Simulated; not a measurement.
# CaO (Lime, Fm-3m): modes against uniaxial strain along [110], part 3 of 3

Wanted: the shifts of the zone-centre modes of CaO (Lime, Fm-3m) with strain.

DFT PBE, scalar-relativistic, plane waves, PAW; PAW set soft_1.

So far, highest optical mode at the zone centre (no LO-TO term) (cm⁻¹): step 4 (zone-centre response at rest) 255; step 6 (strain 4 %) 282.

## 7. A member of the series: uniaxial strain of -4 % along [110]

The cell takes a uniaxial strain of -4 % along [110]. The strained length and the angles are held, while the rest of the cell and the atoms relax.

input.yaml

```yaml
crystal:
  lattice:
    - [-0.0564794382, 2.3752658606, 2.4306925921]
    - [2.3752658606, -0.0564794382, 2.4306925921]
    - [2.3187864224, 2.3187864224, 0.0]
  atoms:
    - { symbol: O, position: [0.5, 0.5, 0.5] }
    - { symbol: Ca, position: [0.0, 0.0, 0.0] }
  conventional_axes: [[0, 0, 1], [1, -1, 0], [1, 1, -1]]
kpoints:
  mp_grid: { grid: [8, 8, 8] }
hamiltonian:
  xc: pbe
  pseudopotentials: { kind: paw, paw: { folder: soft_1 } }
scf:
  occupations: { method: fixed }
output:
  forces: true
  stress: true
  eigenvalues: true
relax:
  adjacent_minimum: "off"
  f_tol: 0.001
  max_steps: 60
  cell: { stress_tol: 0.01, fix: [a, angles] }
```

Launch:

```console
$ dft run input.yaml --threads 4 --pin off --max-ram 10240MiB --backend cpu --events-out ev --progress --plain --runs-dir out
```

Numbers of over 12 decimals in the logs are rounded to 6 here.

Log:

```text
[...]
Crystal: 2 atoms, lattice volume = 27.412 Å³
Basis set: ecut = 420 eV, 533 PW (Γ), exchange–correlation on 48×48×48 points (8 copies of the dense FFT grid, shifted against one another)
Bands: 12, of which v1, the nominal top of the filled ones, is band 8 counted from 1 (7 counted from 0)
Symmetry: 8 space group operations
[...]
k-points: 95 of 512
[...]
k-point 94: bands = [... 4 lower, -7.5030, 6.4094, 7.3550, 7.5921, 11.4880, 15.8858, 16.7477, 17.3466]
--- Relaxed structure (5 steps of the walk, 5 accepted, 2 SCFs on fresh bases) ---
[...]
cell:  # Å, volume = 27.5343 Å³
    - [-0.059689, 2.378476, 2.435121]
    - [2.378476, -0.059689, 2.435121]
    - [2.318786, 2.318786, 0.0]
  atoms:
    - { symbol: O, position: [0.500000, 0.500000, 0.500000] }
    - { symbol: Ca, position: [0, 0, 0] }
[key lines of the parts left out:]
SCF converged after 5 iterations
Free energy (F): -2387.701192 eV
Fermi energy:    7.912558 eV
P = ⅓ Tr σ = 2.6419 GPa (26.419 kbar)
```

It took 4.1 s on 4 threads of Arm Neoverse V1, shared host; peak memory 0.31 GiB.

Step by step:

| step | energy less that of the first step (eV) | largest force component (eV/Å) | pressure (GPa) | volume (Å³) |
| --- | --- | --- | --- | --- |
| 1 | 0.0000 | 0.0000 | 3.17 | 27.41 |
| 2 | 0.0000 | 0.0000 | 2.49 | 27.56 |
| 3 | -0.0001 | 0.0000 | 2.64 | 27.53 |
| 4 | -0.0001 | 0.0000 | 2.64 | 27.53 |
| 5* | -0.0002 | 0.0000 | 2.66 | 27.53 |
| 6 | -0.0002 | 0.0000 | 2.64 | 27.53 |
| 7* | -0.0002 | 0.0000 | 2.64 | 27.53 |

Relaxation steps marked * repeat the geometry before them on a plane-wave basis chosen anew for their cell, so energy and pressure can jump there.

Forces are held to the 8 operations that the run works with; a distortion that breaks them can't arise in this run.

| conventional cell, symmetrised | before | after | change |
| --- | --- | --- | --- |
| a (Å) | 3.279 | 3.279 | +0.0 % |
| b (Å) | 3.439 | 3.448 | +0.3 % |
| c (Å) | 4.861 | 4.870 | +0.2 % |
| volume (Å³/atom) | 13.71 | 13.77 | +0.4 % |

The relaxed structure:

```cif
data_structure
_symmetry_space_group_name_H-M 'P 1'
_symmetry_Int_Tables_number 1
_cell_length_a 3.4045
_cell_length_b 3.4045
_cell_length_c 3.2793
_cell_angle_alpha 61.209
_cell_angle_beta 61.209
_cell_angle_gamma 60.849
_cell_volume 27.53
loop_
_atom_site_label
_atom_site_type_symbol
_atom_site_fract_x
_atom_site_fract_y
_atom_site_fract_z
_atom_site_occupancy
O1 O 0.50000 0.50000 0.50000 1
Ca2 Ca 0.00000 0.00000 0.00000 1
```

Numbers from this step:

```yaml
pressure: 2.642 GPa
gap_on_the_k_mesh: 3.507 eV
volume_per_atom: 13.77 Å³
```

The forces vanish by symmetry.

## 8. Modes of this member: uniaxial strain of -4 % along [110]

The zone-centre modes follow for uniaxial strain of -4 % along [110].

input.yaml, the sections that differ from step 7:

```yaml
crystal:
  lattice:
    - [-0.0596894322, 2.3784758546, 2.4351214142]
    - [2.3784758546, -0.0596894322, 2.4351214142]
    - [2.3187864224, 2.3187864224, 0.0]
  atoms:
    - { symbol: O, position: [0.5, 0.5, 0.5] }
    - { symbol: Ca, position: [0.0, 0.0, 0.0] }
output:
  eigenvalues: true
phonons:
  method: dfpt
# kpoints, hamiltonian, scf: as in step 7
# relax: removed
```

Log:

```text
[...]
Crystal: 2 atoms, lattice volume = 27.534 Å³
Basis set: ecut = 420 eV, 533 PW (Γ), exchange–correlation on 48×48×48 points (8 copies of the dense FFT grid, shifted against one another)
Bands: 12, of which v1, the nominal top of the filled ones, is band 8 counted from 1 (7 counted from 0)
Symmetry: 8 space group operations
k-points: 150 of 512 (irreducible under 4 space group operations)
[...]
k-point 1: bands = [... 4 lower, -7.5078, 7.3097, 7.5056, 7.6054, 13.2077, 14.1047, 14.1253, 14.4215]
  k-point 2: bands = [... 4 lower, -7.0526, 6.2976, 7.0081, 7.1414, 14.0790, 14.7024, 14.8510, 15.2094]
  k-point 149: bands = [... 4 lower, -7.5030, 6.4094, 7.3550, 7.5921, 11.4880, 15.8858, 16.7477, 17.3466]
[...]
ASR residual: 2.520e-4 → 0.000e0 eV/Å²; symmetrization residual: 6.483e-7 eV/Å²
  ASR residual per site (eV/Å²): 2.52e-4 1.92e-4
  Γ frequencies (cm⁻¹): 0.00 0.00 0.00 229.16 286.53 292.62
[...]
[key lines of the parts left out:]
SCF converged after 8 iterations
Free energy (F): -2387.701192 eV
Fermi energy:    7.912555 eV
```

Wall time 5.1 s (4 threads); peak memory 0.42 GiB; 19 s of CPU time.

Numbers from this step:

| Item | Value |
| --- | --- |
| sum-rule residual before enforcement | 2.52e-4 eV/Å² |
| highest optical mode at the zone centre (no LO-TO term) | 292.6 cm⁻¹ |
| lowest optical zone-centre mode | 229.2 cm⁻¹ |

Without the LO-TO term. Patterns of degenerate modes are one choice out of their space. Modes at Γ, with each element's share of the kinetic energy:

| mode | frequency (cm⁻¹) | symmetry | O % | Ca % |
| --- | --- | --- | --- | --- |
| 1 | 0.0 | acoustic | 29 | 71 |
| 2 | 0.0 | acoustic | 29 | 71 |
| 3 | 0.0 | acoustic | 29 | 71 |
| 4 | 229.2 | B1u | 71 | 29 |
| 5 | 286.5 | B3u | 71 | 29 |
| 6 | 292.6 | B2u | 71 | 29 |

Without the LO-TO term the lowest optical mode is real, 229 cm⁻¹, and the highest lies at 292.6 cm⁻¹.

Between step 4 and this run (strain -4 %) the value for the highest optical mode at the zone centre (no LO-TO term) moves from 255 cm⁻¹ to 293 cm⁻¹ (+15 %).

## 9. All members side by side

The members are set side by side, also those not shown above.

Stress is positive in compression; energies are extrapolated to zero smearing, and E0 is that at rest; the edges not held and the atoms are relaxed in each cell. State of the crystal along the series:

| strain (%) | stress along the axis (GPa) | free strain along [-110] (%) | free strain along [001] (%) | E - E0 (meV/atom) | gap on mesh (eV) |
| --- | --- | --- | --- | --- | --- |
| -4 | 7.924 | 0.9424 | 0.8164 | 13.69 | 3.507 |
| -3 | 5.816 | 0.6766 | 0.633 | 7.552 | 3.549 |
| -2 | 3.793 | 0.4304 | 0.4343 | 3.288 | 3.588 |
| -1 | 1.853 | 0.2043 | 0.2219 | 0.7971 | 3.624 |
| 0 | -0.005299 | 0 | 0 | 0 | 3.658 |
| 1 | -1.775 | -0.1884 | -0.2361 | 0.7748 | 3.629 |
| 2 | -3.462 | -0.3554 | -0.4792 | 3.067 | 3.599 |
| 3 | -5.064 | -0.503 | -0.7295 | 6.781 | 3.567 |
| 4 | -6.582 | -0.6316 | -0.986 | 11.82 | 3.535 |

Without the LO-TO term; optical modes are counted from below at rest and tracked from member to member by their patterns, and modes that stay within 0.3 cm⁻¹ of each other stand once; labels, where given, are those at rest; the edges not held and the atoms are relaxed in each cell. Optical modes along the series:

| strain (%) | optical mode 1 T1u, moving along [-110] (cm⁻¹) | optical mode 2 T1u, moving along [110] (cm⁻¹) | optical mode 3 T1u, moving along [001] (cm⁻¹) |
| --- | --- | --- | --- |
| -4 | 292.6 | 286.5 | 229.2 |
| -3 | 283.6 | 279.6 | 235.5 |
| -2 | 274.3 | 272.1 | 242 |
| -1 | 264.8 | 263.9 | 248.6 |
| 0 | 255.1 | 255.1 | 255.1 |
| 1 | 245.2 | 245.7 | 261.8 |
| 2 | 235.1 | 235.5 | 268.4 |
| 3 | 224.8 | 224.8 | 275 |
| 4 | 214.2 | 213.3 | 281.5 |

Value and slope at zero strain of a cubic (a lower polynomial where under five rows exist) through the rows within 2 % of rest. Slopes at rest:

| mode | frequency (cm⁻¹) | shift per percent of strain (cm⁻¹) | shift per GPa of compressive stress (cm⁻¹) |
| --- | --- | --- | --- |
| optical mode 1 T1u, moving along [-110] | 255.1 | -9.81 | 5.41 |
| optical mode 2 T1u, moving along [110] | 255.1 | -9.14 | 5.04 |
| optical mode 3 T1u, moving along [001] | 255.1 | 6.6 | -3.64 |

## 10. Outcome

```json
{"members": "9", "highest optical mode at the zone centre (no LO-TO term), at rest": "255.1 cm⁻¹", "Young’s modulus along [110]": "181 GPa", "optical mode 1 T1u, moving along [-110], shift per percent": "-9.81 cm⁻¹", "optical mode 2 T1u, moving along [110], shift per percent": "-9.14 cm⁻¹", "optical mode 3 T1u, moving along [001], shift per percent": "6.60 cm⁻¹"}
```

The stress changes by 1.81 GPa for each percent, a Young’s modulus of 181 GPa along [110]. For each percent the free edges respond with -0.20 % along [-110] and -0.23 % along [001]. The strain lowers the symmetry: the level at 255.1 cm⁻¹ splits, into 292.6, 286.5 and 229.2 cm⁻¹ at -4 %. The fastest shift in the table of slopes is -9.8 cm⁻¹ for each percent (optical mode 1 T1u, moving along [-110]), or 5.4 cm⁻¹ for each GPa of compressive stress. For small strain, the measured shift of a line that Raman or infrared light can see, divided by its slope, estimates the stress, if the state of stress is of this kind. For infrared-active modes these slopes hold for the transverse lines; longitudinal ones carry the field and shift otherwise. These are harmonic frequencies at zero temperature: anharmonic shifts, linewidths and thermal expansion are left out. Only the zone centre was solved, so an instability at another wavevector cannot show here.

[Logs are printed without paths, hosts, clocks, repeated set-up lines and the standing remarks that a program may print on its own settings, such as how far it seeks lower states.]

[Hosts, paths, dates, database ids (printed as entryN), source tags and the programs' standing remarks are cut or masked in the printed files.]
